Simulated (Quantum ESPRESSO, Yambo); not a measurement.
# Excitons of BP (P6_3mc) on ever denser meshes, part 3 of 4

Aim: the absorption spectrum of BP (P6_3mc) with electron-hole interaction, and what each part of the kernel does.

Quantum ESPRESSO 7.5 and Yambo 5.3.0; LDA and many-body steps on it, plane waves. Known limits of the many-body steps: not at the basis limit; coarse k mesh; bindings not settled in the k mesh.

So far. Step 11 (Finite momentum (q 3)): The lowest state lies at 4.079 eV.

## (12) RPA with local fields (no direct term)

Level of this step: Bethe-Salpeter equation on LDA with a scissors shift, plane waves, norm-conserving pseudopotentials (Yambo).

Contents of bse10.in:

```
optics
bss
bse
em1s
dipoles
rim_cut
RandQpts= 1000000
RandGvec= 1 RL
Chimod= "HARTREE"
BSKmod= "HARTREE"
BSEmod= "resonant"
BSSmod= "h"
BSENGexx= 30 Ry
BSENGBlk= 6 Ry
% BSEQptR
 1 | 1 |
%
% BSEBands
 3 | 14 |
%
% BEnRange
 0 | 9 | eV
%
% BDmRange
 0.1 | 0.1 | eV
%
BEnSteps= 181
% BLongDir
 1 | 0 | 0 |
%
% BndsRnXs
 1 | 39 |
%
NGsBlkXs= 6 Ry
% LongDrXs
 1 | 1 | 1 |
%
% KfnQP_E
 0.825 | 1.0 | 1.0 |
%
BSHayTrs= -0.02
```

Command:

```
> OMP_NUM_THREADS=1 mpirun -n 4 yambo -F bse10.in -J bse10,bse3_W -C bse10 > bse10.log
```

What it wrote:

```text
 Yambo, version 5.3.0

 [02] CORE Variables Setup
 =========================

  [... cell, symmetries and grids as in the set-up ...]

  [02.05] Energies & Occupations
  ==============================

  [X] === General ===
  [X] Electronic Temperature                        :  0.000000  0.000000 [eV K]
  [X] Bosonic    Temperature                        :  0.000000  0.000000 [eV K]
  [X] Finite Temperature mode                       : no
  [X] El. density                                   :  0.34356E+24 [cm-3]
[...]
[08.02] BSE solver(s) @q1
  =========================

  [08.03] Haydock Solver in the optics basis @q1 using the hermitian scheme
  =========================================================================

  Accuracy (requested)      : -0.020000 [o/o]

  [WARNING] [EPS_extend] Possible inaccuracy in the EPS prolungation

  [WARNING] [EPS_extend] Possible inaccuracy in the EPS prolungation

  [WARNING] [EPS_extend] Possible inaccuracy in the EPS prolungation

[...]
[WARNING] [EPS_extend] Possible inaccuracy in the EPS prolungation

  [WARNING] [EPS_extend] Possible inaccuracy in the EPS prolungation
  Iterations                :  116

 [11] Game Over & Game summary
```

Hardware: 4 MPI ranks of Arm Neoverse V1, shared host.

Numbers from this step:

| Item | Value |
| --- | --- |
| transitions in the window | 5184 |
| direct gap of the transition levels | 3.555 eV |

Field along x; broadening 0.1 eV; transition window only. Limits: finite bands, cutoff and mesh. The ε₂ by photon energy; read off at these points:

```csv
photon energy (eV),BSE,no electron-hole interaction
0.00,0.0551,0.0600
0.50,0.0645,0.0707
1.00,0.0768,0.0846
1.50,0.0931,0.103
2.00,0.116,0.129
2.50,0.149,0.168
3.00,0.202,0.229
3.50,0.310,0.359
4.00,1.44,1.70
4.50,0.970,1.11
5.00,4.37,5.05
5.50,4.70,6.75
6.00,43.0,59.0
6.10,49.9,55.8
6.50,42.8,39.8
7.00,20.1,16.6
7.50,8.18,7.83
8.00,5.54,5.49
8.50,6.03,8.18
8.75,8.91,7.03
9.00,4.40,3.83
```

## (13) Bands beyond the database

Contents of bse11.in:

```
optics
bss
bse
em1s
dipoles
rim_cut
RandQpts= 1000000
RandGvec= 1 RL
Chimod= "HARTREE"
BSKmod= "SEX"
BSEmod= "resonant"
BSSmod= "d"
BSENGexx= 30 Ry
BSENGBlk= 6 Ry
% BSEQptR
 1 | 1 |
%
% BSEBands
 8 | 96 |
%
% BEnRange
 0 | 7 | eV
%
% BDmRange
 0.1 | 0.1 | eV
%
BEnSteps= 141
% BLongDir
 1 | 0 | 0 |
%
% BndsRnXs
 1 | 39 |
%
NGsBlkXs= 6 Ry
% LongDrXs
 1 | 1 | 1 |
%
% KfnQP_E
 0.825 | 1.0 | 1.0 |
%
WRbsWF
```

Command:

```
> OMP_NUM_THREADS=1 mpirun -n 4 yambo -F bse11.in -J bse11,bse3_W -C bse11 > bse11.log
```

What it wrote:

```text
 Yambo, version 5.3.0

 [02] CORE Variables Setup
 =========================

  [... cell, symmetries and grids as in the set-up ...]

  [02.05] Energies & Occupations
  ==============================

  [X] === General ===
  [X] Electronic Temperature                        :  0.000000  0.000000 [eV K]
  [X] Bosonic    Temperature                        :  0.000000  0.000000 [eV K]
  [X] Finite Temperature mode                       : no
  [X] El. density                                   :  0.34356E+24 [cm-3]
  [X] Fermi Level                                   :  9.373472 [eV]

  [X] === Gaps and Widths ===
  [X] Conduction Band Min                           :  0.924998 [eV]
  [X] Valence Band Max                              :  0.000000 [eV]
  [X] Filled Bands                                  :   8
  [X] Empty Bands                                   :    9   76
  [X] Direct Gap                                    :  2.729510 [eV]
  [X] Direct Gap localized at k                     :  1
  [X] Indirect Gap                                  :  0.924998 [eV]
  [X] Indirect Gap between kpts                     :   1  19
  [X] Last valence band width                       :  4.813352 [eV]
  [X] 1st conduction band width                     :  2.849496 [eV]

 [03] Transferred momenta grid and indexing
 ==========================================

 IBZ Q-points                                      :  24
 BZ  Q-points                                      :  144

 K/Q-points units:
 rlu = crystal or reduced units; cc = cartesian coordinates; iku = interal k-units

 Q [ 1]         [rlu]:  0.000000  0.000000  0.000000
 Q [ 2]         [rlu]:  0.000000  0.000000  0.250000
 Q [ 3]         [rlu]:  0.000000  0.000000 -0.500000
[...]
[K+QP] Empty Bands                                :    9   76
  [K+QP] Direct Gap                                 :  3.554510 [eV]
  [K+QP] Direct Gap localized at k                  :  1
  [K+QP] Indirect Gap                               :  2.574998 [eV]
  [K+QP] Indirect Gap between kpts                  :   1  19
  [K+QP] Last valence band width                    :  4.813352 [eV]
  [K+QP] 1st conduction band width                  :  2.849496 [eV]

  [coarse-grid] Minimum Bare Gap        [ev]:  0.924998
  [coarse-grid] Minimum Gap Correction  [ev]:  1.650000

  Eqp @ K [ 1]
   -15.7450     -12.5032     -9.35030     -2.10744     -2.10744    -0.436521    -0.559862E-8   0.00000
    3.55451   3.55451   3.99957   4.03436   6.56680   6.56680   8.57665  10.09613
  Eqp @ K [ 2]
  -15.46945 -13.42827  -7.92082  -2.26487  -1.89007  -1.89007  -0.46930  -0.46930
[...]
Eqp @ K [ 3]
[...]
Eqp @ K [ 8]
[...]
Eqp @ K [ 9]
[...]
[... 5 further rows ...]
    3.21748   4.81215   5.09794   7.07302   8.26450   9.53910  10.90047  12.03666
    4.35970   5.53151   5.65318   7.26614   7.58586  10.01180  10.83858  11.93498

 [06] Dipoles
 ============

  [06.01] Setup: observables and procedures
  =========================================

  [WARNING] [r,Vnl^pseudo] included in position and velocity dipoles.

  [WARNING] In case H contains other non local terms, these are neglected

 [07] Static Dielectric Matrix
 =============================

 [RD./bse3_W//ndb.em1s]----------------------------------------------------------
  Brillouin Zone Q/K grids (IBZ/BZ)                :   24  144   24  144
  RL vectors                                       :   3887 [WF]
  Coulomb cutoff potential                         : none
  Electronic Temperature                           :  0.000000 [K]
  Bosonic    Temperature                           :  0.000000 [K]
  Static diel. fun.  energies                      : Slater exchange(X)+Perdew & Wang(C)

[ERROR] STOP signal received while in[08.01.03] Loading Dipoles @q1
[ERROR] [DIP] Header not correct or missing while reading dipoles
```

The run stopped with an error.

The program's words: [ERROR] STOP signal received while in[08.01.03] Loading Dipoles @q1 [ERROR] [DIP] Header not correct or missing while reading dipoles

The fault put into this input: bands beyond the database.

## (14) Empty states on the mesh, 9×9×4 mesh, 25 bands

This step: Quantum ESPRESSO 7.5; DFT, LDA, plane waves, norm-conserving pseudopotentials.

Contents of pw.in:

```
&control
  calculation = 'nscf'
  prefix = 'x'
  outdir = 'o'
  pseudo_dir = 'pseudo'
/
&system
  ibrav = 0
  nat = 4
  ntyp = 2
  ecutwfc = 68.0
  nbnd = 25
  force_symmorphic = .true.
/
&electrons
  conv_thr = 1e-9
  electron_maxstep = 80
  diago_full_acc = .true.
  diago_thr_init = 5e-6
/
ATOMIC_SPECIES
  B 10.81 B.upf
  P 30.974 P.upf
CELL_PARAMETERS angstrom
  3.1883156361 0.0000000000 0.0000000000
  -1.5941578181 2.7611623362 0.0000000000
  0.0000000000 0.0000000000 5.2900735300
ATOMIC_POSITIONS crystal
  B 0.6666666667 0.3333333333 0.5004073400
  B 0.3333333333 0.6666666667 0.0004073400
  P 0.6666666667 0.3333333333 0.8745926600
  P 0.3333333333 0.6666666667 0.3745926600
K_POINTS automatic
  9 9 4 0 0 0
```

Command:

```
> OMP_NUM_THREADS=1 mpirun -n 4 pw.x -nk 4 -in pw.in > pw.out
```

What it wrote:

```text
[banner, memory and clock lines left out]
Program PWSCF v.7.5 starts

     Atomic positions and unit cell read from directory:
     o/x.save/

     Message from routine setup:
     using ibrav=0 with symmetry is DISCOURAGED, use correct ibrav instead

     G-vector sticks info

     bravais-lattice index     =            0
     lattice parameter (alat)  =       6.0250  a.u.
     unit-cell volume          =     314.2762 (a.u.)^3
     number of atoms/cell      =            4
     number of atomic types    =            2
     number of electrons       =        16.00
[...]
18.6446  19.5081  21.0861  21.7877  22.1258  22.1258  23.8980  26.0730
    26.8682

          k = 0.0000 0.0000 0.1507 (  2954 PWs)   bands (ev):

[...]
25.1379

          k = 0.0000 0.0000-0.3013 (  2966 PWs)   bands (ev):

[...]
13.0400  13.0401  13.5058  13.5058  13.5058  13.5058  19.3955  19.3955
    20.7206  20.7206  21.5569  21.5569  21.5569  21.5569  26.1503  26.1530
    26.2113

          k = 0.0000 0.1283 0.0000 (  2965 PWs)   bands (ev):

     [... further k-points ...]

     highest occupied, lowest unoccupied level (ev):     9.3735   10.2985

     XML data file, pseudopotentials, collected wavefunctions
```

Wall time 6.2 s (4 MPI ranks); peak memory 0.19 GiB; 24 s of CPU time.

This step gave:

```yaml
gap: 0.9250 eV
k_of_the_valence_top: 0, 0, 0
k_of_the_conduction_bottom: 0.3333, 0.3333, 0
least_direct_gap: 2.730 eV
k_points_computed: 43
lowest_point_of_the_top_converged_band_above_the_valence_top: 15.76 eV
```

On this mesh the gap is 0.925 eV.

## (15) Conversion and set-up

This step: Yambo 5.3.0; conversion and set-up on LDA, plane waves, norm-conserving pseudopotentials.

Command:

```
> (cd o/x.save; p2y > p2y.log; mv SAVE ../..); yambo > setup.log
```

What it wrote:

```text
 Yambo, version 5.3.0

 [02] CORE Variables Setup
 =========================

  [02.01] Unit cells
  ==================

  Cell kind             :  HCP
  Atoms in the cell     :  B  P
  number of B  atoms    :  2
  number of P  atoms    :  2

  List of atomic masses
  Mass of B     :  10.81000
  Mass of P     :  30.97400

  List of atomic coordinates    : [cc]
  B1       :  3.012522  1.739280  5.002467  order 1
  B2       : -0.36424E-09   3.4786      0.40721E-02  order 2
  P1       :  3.012522  1.739280  8.743119  order 3
[...]
rlu = crystal or reduced units; cc = cartesian coordinates; iku = interal k-units

 Q [ 1]         [rlu]:  0.000000  0.000000  0.000000
 Q [ 2]         [rlu]:  0.000000  0.000000  0.250000
 Q [ 3]         [rlu]:  0.000000  0.000000 -0.500000
[...]
Q [ 8]         [rlu]: -0.28403E-16  0.22222      0.25000
 Q [ 9]         [rlu]: -0.28403E-16  0.22222     -0.50000
 Q [10]         [rlu]: -0.42605E-16  0.33333       0.0000
     [... 31 further rows ...]
 Q [42]         [rlu]: -0.111111 -0.333333  0.250000
 Q [43]         [rlu]: -0.222222 -0.333333  0.250000

  [03.01] X indexes
  =================

   [03.01.01] Sigma indexes
   ========================

 [06] Game Over & Game summary
```

## (16) k mesh (9×9×4)

This step: Bethe-Salpeter equation on LDA with a scissors shift, plane waves, norm-conserving pseudopotentials.

Contents of bse13.in:

```
optics
bss
bse
em1s
dipoles
rim_cut
RandQpts= 1000000
RandGvec= 1 RL
Chimod= "HARTREE"
BSKmod= "SEX"
BSEmod= "resonant"
BSSmod= "h"
BSENGexx= 30 Ry
BSENGBlk= 4 Ry
% BSEQptR
 1 | 1 |
%
% BSEBands
 4 | 13 |
%
% BEnRange
 0 | 7 | eV
%
% BDmRange
 0.1 | 0.1 | eV
%
BEnSteps= 141
% BLongDir
 1 | 0 | 0 |
%
% BndsRnXs
 1 | 25 |
%
NGsBlkXs= 4 Ry
% LongDrXs
 1 | 1 | 1 |
%
% KfnQP_E
 0.825 | 1.0 | 1.0 |
%
BSHayTrs= -0.02
```

Command:

```
> OMP_NUM_THREADS=1 mpirun -n 4 yambo -F bse13.in -J bse13 -C bse13 > bse13.log
```

What it wrote:

```text
 Yambo, version 5.3.0

 [02] CORE Variables Setup
 =========================

  [... cell, symmetries and grids as in the set-up ...]

  [02.05] Energies & Occupations
  ==============================

  [X] === General ===
  [X] Electronic Temperature                        :  0.000000  0.000000 [eV K]
  [X] Bosonic    Temperature                        :  0.000000  0.000000 [eV K]
  [X] Finite Temperature mode                       : no
  [X] El. density                                   :  0.34356E+24 [cm-3]
[...]
============================

   [08.01.07] Haydock Solver in the optics basis @q1 using the hermitian scheme
   ============================================================================

   Accuracy (requested)      : -0.020000 [o/o]

   [WARNING] [EPS_extend] Possible inaccuracy in the EPS prolungation

   [WARNING] [EPS_extend] Possible inaccuracy in the EPS prolungation

   [WARNING] [EPS_extend] Possible inaccuracy in the EPS prolungation

[...]
[WARNING] [EPS_extend] Possible inaccuracy in the EPS prolungation

   [WARNING] [EPS_extend] Possible inaccuracy in the EPS prolungation
   Iterations                :   94

 [11] Game Over & Game summary
```

Numbers from this step:

- transitions in the window: 8100
- direct gap of the transition levels: 3.555 eV

Field along x; broadening 0.1 eV; transition window only. Limits: finite bands, cutoff and mesh; exciton not shown settled in the k mesh. Table of ε₂ by photon energy; read off at these points:

```csv
photon energy (eV),BSE,no electron-hole interaction
0.00,0.0636,0.0510
0.20,0.0682,0.0543
0.40,0.0733,0.0580
0.60,0.0790,0.0620
0.80,0.0855,0.0664
1.00,0.0928,0.0714
1.20,0.101,0.0770
1.40,0.111,0.0833
1.60,0.122,0.0905
1.80,0.135,0.0986
2.00,0.150,0.108
2.20,0.168,0.119
2.40,0.190,0.132
2.60,0.217,0.147
2.80,0.252,0.166
3.00,0.297,0.189
3.20,0.362,0.219
3.40,0.473,0.261
3.60,0.735,0.330
3.80,1.97,0.494
4.00,1.37,1.22
4.20,1.82,0.852
4.40,2.62,1.04
4.60,4.77,1.55
4.80,5.99,2.58
5.00,7.40,3.23
5.20,13.2,3.71
5.40,45.4,4.84
5.55,64.0,10.3
5.60,56.1,11.9
5.80,35.8,24.9
6.00,23.5,38.5
6.20,21.2,30.2
6.40,17.0,26.4
6.60,13.8,22.0
6.80,9.84,21.6
7.00,8.70,15.3
```

The window of bands is narrower than in the first exciton run, so this row is not like for like with it.

The program warns that the window of bands cuts a degenerate level, which breaks the symmetry of states and spectrum.

## (17) Empty states on the mesh, 12×12×6 mesh, 25 bands

This step: Quantum ESPRESSO 7.5; DFT, LDA, plane waves, norm-conserving pseudopotentials.

Edit pw.in of step 14 so:

```diff
@@ -33,2 +33,2 @@
 K_POINTS automatic
-  9 9 4 0 0 0
+  12 12 6 0 0 0
```

Command:

```
> OMP_NUM_THREADS=1 mpirun -n 4 pw.x -nk 4 -in pw.in > pw.out
```

What it wrote:

```text
[banner, memory and clock lines left out]
Program PWSCF v.7.5 starts

     Atomic positions and unit cell read from directory:
     o/x.save/

     Message from routine setup:
     using ibrav=0 with symmetry is DISCOURAGED, use correct ibrav instead

     G-vector sticks info

     bravais-lattice index     =            0
     lattice parameter (alat)  =       6.0250  a.u.
     unit-cell volume          =     314.2762 (a.u.)^3
     number of atoms/cell      =            4
     number of atomic types    =            2
     number of electrons       =        16.00
[...]
4        P      tau(   4) = (  -0.0000000   0.5773503   0.6215265  )

     number of k points=   100

     Number of k-points >= 100: set verbosity='high' to print them.

     Dense  grid:    23789 G-vectors     FFT dimensions: (  32,  32,  54)

     The potential is recalculated from file :
     o/x.save/charge-density

     Starting wfcs are   16 randomized atomic wfcs +    9 random wfcs

     Band Structure Calculation

     End of band structure calculation

     Number of k-points >= 100: set verbosity='high' to print the bands.

     highest occupied, lowest unoccupied level (ev):     9.3735   10.2985

     XML data file, pseudopotentials, collected wavefunctions
```

Elapsed: 13 s, on 4 MPI ranks; peak memory 0.2 GiB; 51 s of CPU time.

Numbers from this step:

| Property | Result |
| --- | --- |
| gap | 0.9250 eV |
| k of the valence top | 0, 0, 0 |
| k of the conduction bottom | 0.3333, 0.3333, 0 |
| least direct gap | 2.730 eV |
| k points computed | 100 |
| lowest point of the top converged band, above the valence top | 15.46 eV |

On this mesh the gap is 0.925 eV.

## (18) Conversion and set-up

This step: Yambo 5.3.0; conversion and set-up on LDA, plane waves, norm-conserving pseudopotentials.

Command:

```
> (cd o/x.save; p2y > p2y.log; mv SAVE ../..); yambo > setup.log
```

What it wrote:

```text
 Yambo, version 5.3.0

 [02] CORE Variables Setup
 =========================

  [02.01] Unit cells
  ==================

  Cell kind             :  HCP
  Atoms in the cell     :  B  P
  number of B  atoms    :  2
  number of P  atoms    :  2

  List of atomic masses
  Mass of B     :  10.81000
  Mass of P     :  30.97400

  List of atomic coordinates    : [cc]
  B1       :  3.012522  1.739280  5.002467  order 1
  B2       : -0.36424E-09   3.4786      0.40721E-02  order 2
  P1       :  3.012522  1.739280  8.743119  order 3
[...]
BZ  Q-points                                      :   864

 K/Q-points units:
 rlu = crystal or reduced units; cc = cartesian coordinates; iku = interal k-units

 Q [  1]        [rlu]:  0.000000  0.000000  0.000000
 Q [  2]        [rlu]:  0.000000  0.000000  0.166667
 Q [  3]        [rlu]:  0.000000  0.000000  0.333333
[...]
[... 38 further rows ...]
 Q [ 49]        [rlu]:  0.166667  0.166667  0.000000
 Q [ 50]        [rlu]:  0.166667  0.166667  0.166667

 Remaining 50 points informations can be written running with -fatlog

  [03.01] X indexes
  =================

   [03.01.01] Sigma indexes
   ========================

 [06] Game Over & Game summary
```

(Continued in part 4 of 4.)

[Paths, hosts, dates, memory and timing lines, banners, echoed tables and standing remarks are left out of the program output.]

[Logs are printed without paths, hosts, clocks, repeated set-up lines and the standing remarks that a program may print on its own settings, such as how far it seeks lower states.]

[Runs of the session that timed out or met a known fault of the program may be left out.]

[Hosts, paths, dates, database ids (printed as entryN), source tags and the programs' standing remarks are cut or masked in the printed files.]
